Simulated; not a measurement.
```
! title: Optical response of a layer of TiSeS (model structure)
! method: DFT, PBE, plane-wave PAW, default files, scalar-relativistic, independent-particle optical response without local fields (and 2 further levels or steps)
! program: unnamed code
! settings of one run: response mesh 21×21×1, line width 0.1 eV, carrier damping 0.05 eV, cutoff 420 eV, Fermi-Dirac occupations, smearing width 0.1 eV, geometry relaxed
! cost: 3 runs, 1.7 min in all on 4 threads of Arm Neoverse V2, shared host (the runs of this entry)
! notes: Values taken over the cell’s volume include its vacuum. The program’s warnings: optics band completion and optics on partly filled bands. The Fermi-Dirac width of 0.1 eV acts as an electron temperature of 1200 K in the carriers’ term. The carriers’ damping of 0.05 eV is typed, not computed; it shapes the response at the lowest energies. The run has no spin polarisation; magnetic order or correlation, untested here, could change the spectrum.
! gap on the path: 0 eV
! strongest absorbance peak: 1.28 eV
! peak absorbance: 18.4 %
CELL_PARAMETERS angstrom
3.47395 0.00000 0.00000
-1.73697 3.00853 0.00000
0.00000 0.00000 29.61088
ATOMIC_POSITIONS crystal
Se 0.66667 0.33333 0.36924
Ti 0.00000 0.00000 0.31428
S 0.33333 0.66667 0.26906
```

```
! title: NiHO2 sheet: optical absorption
! method: DFT, PBE+U, plane-wave PAW, default files, scalar-relativistic, independent-particle optical response without local fields (and 2 further levels or steps)
! program: unnamed code
! settings of one run: response mesh 24×24×1, line width 0.15 eV, carrier damping 0.05 eV, cutoff 420 eV, Fermi-Dirac occupations, smearing width 0.1 eV, geometry relaxed, collinear spin, starting moments 1 0 0 0 μB
! cost: 3 runs, 3.3 min in all on 4 threads of Arm Neoverse V2, shared host (the runs of this entry)
! notes: The run is spin-polarised, with a total moment of 1.00 μB a cell (absolute 2.16). Values taken over the cell’s volume include its vacuum. The program’s warnings: filled band counts differ across k points, optics band completion and optics on partly filled bands. The Fermi-Dirac width of 0.1 eV acts as an electron temperature of 1200 K in the carriers’ term. The carriers’ damping of 0.05 eV is typed, not computed; it shapes the response at the lowest energies. The magnetic state comes from one start and need not be the lowest.
! gap on the path: 0 eV
! strongest absorbance peak: 6.08 eV
! peak absorbance: 5.28 %
CELL_PARAMETERS angstrom
3.05414 0.00000 0.00000
1.52707 2.64496 0.00000
0.00000 0.00000 29.78078
ATOMIC_POSITIONS crystal
Ni 0.66667 0.66667 0.30018
O 0.00000 0.00000 0.26948
O 0.33333 0.33333 0.33671
H 0.33333 0.33333 0.36926
```

[Logs are printed without paths, hosts, clocks, repeated set-up lines and the standing remarks that a program may print on its own settings, such as how far it seeks lower states.]

[Hosts, paths, dates, database ids (printed as entryN), source tags and the programs' standing remarks are cut or masked in the printed files.]
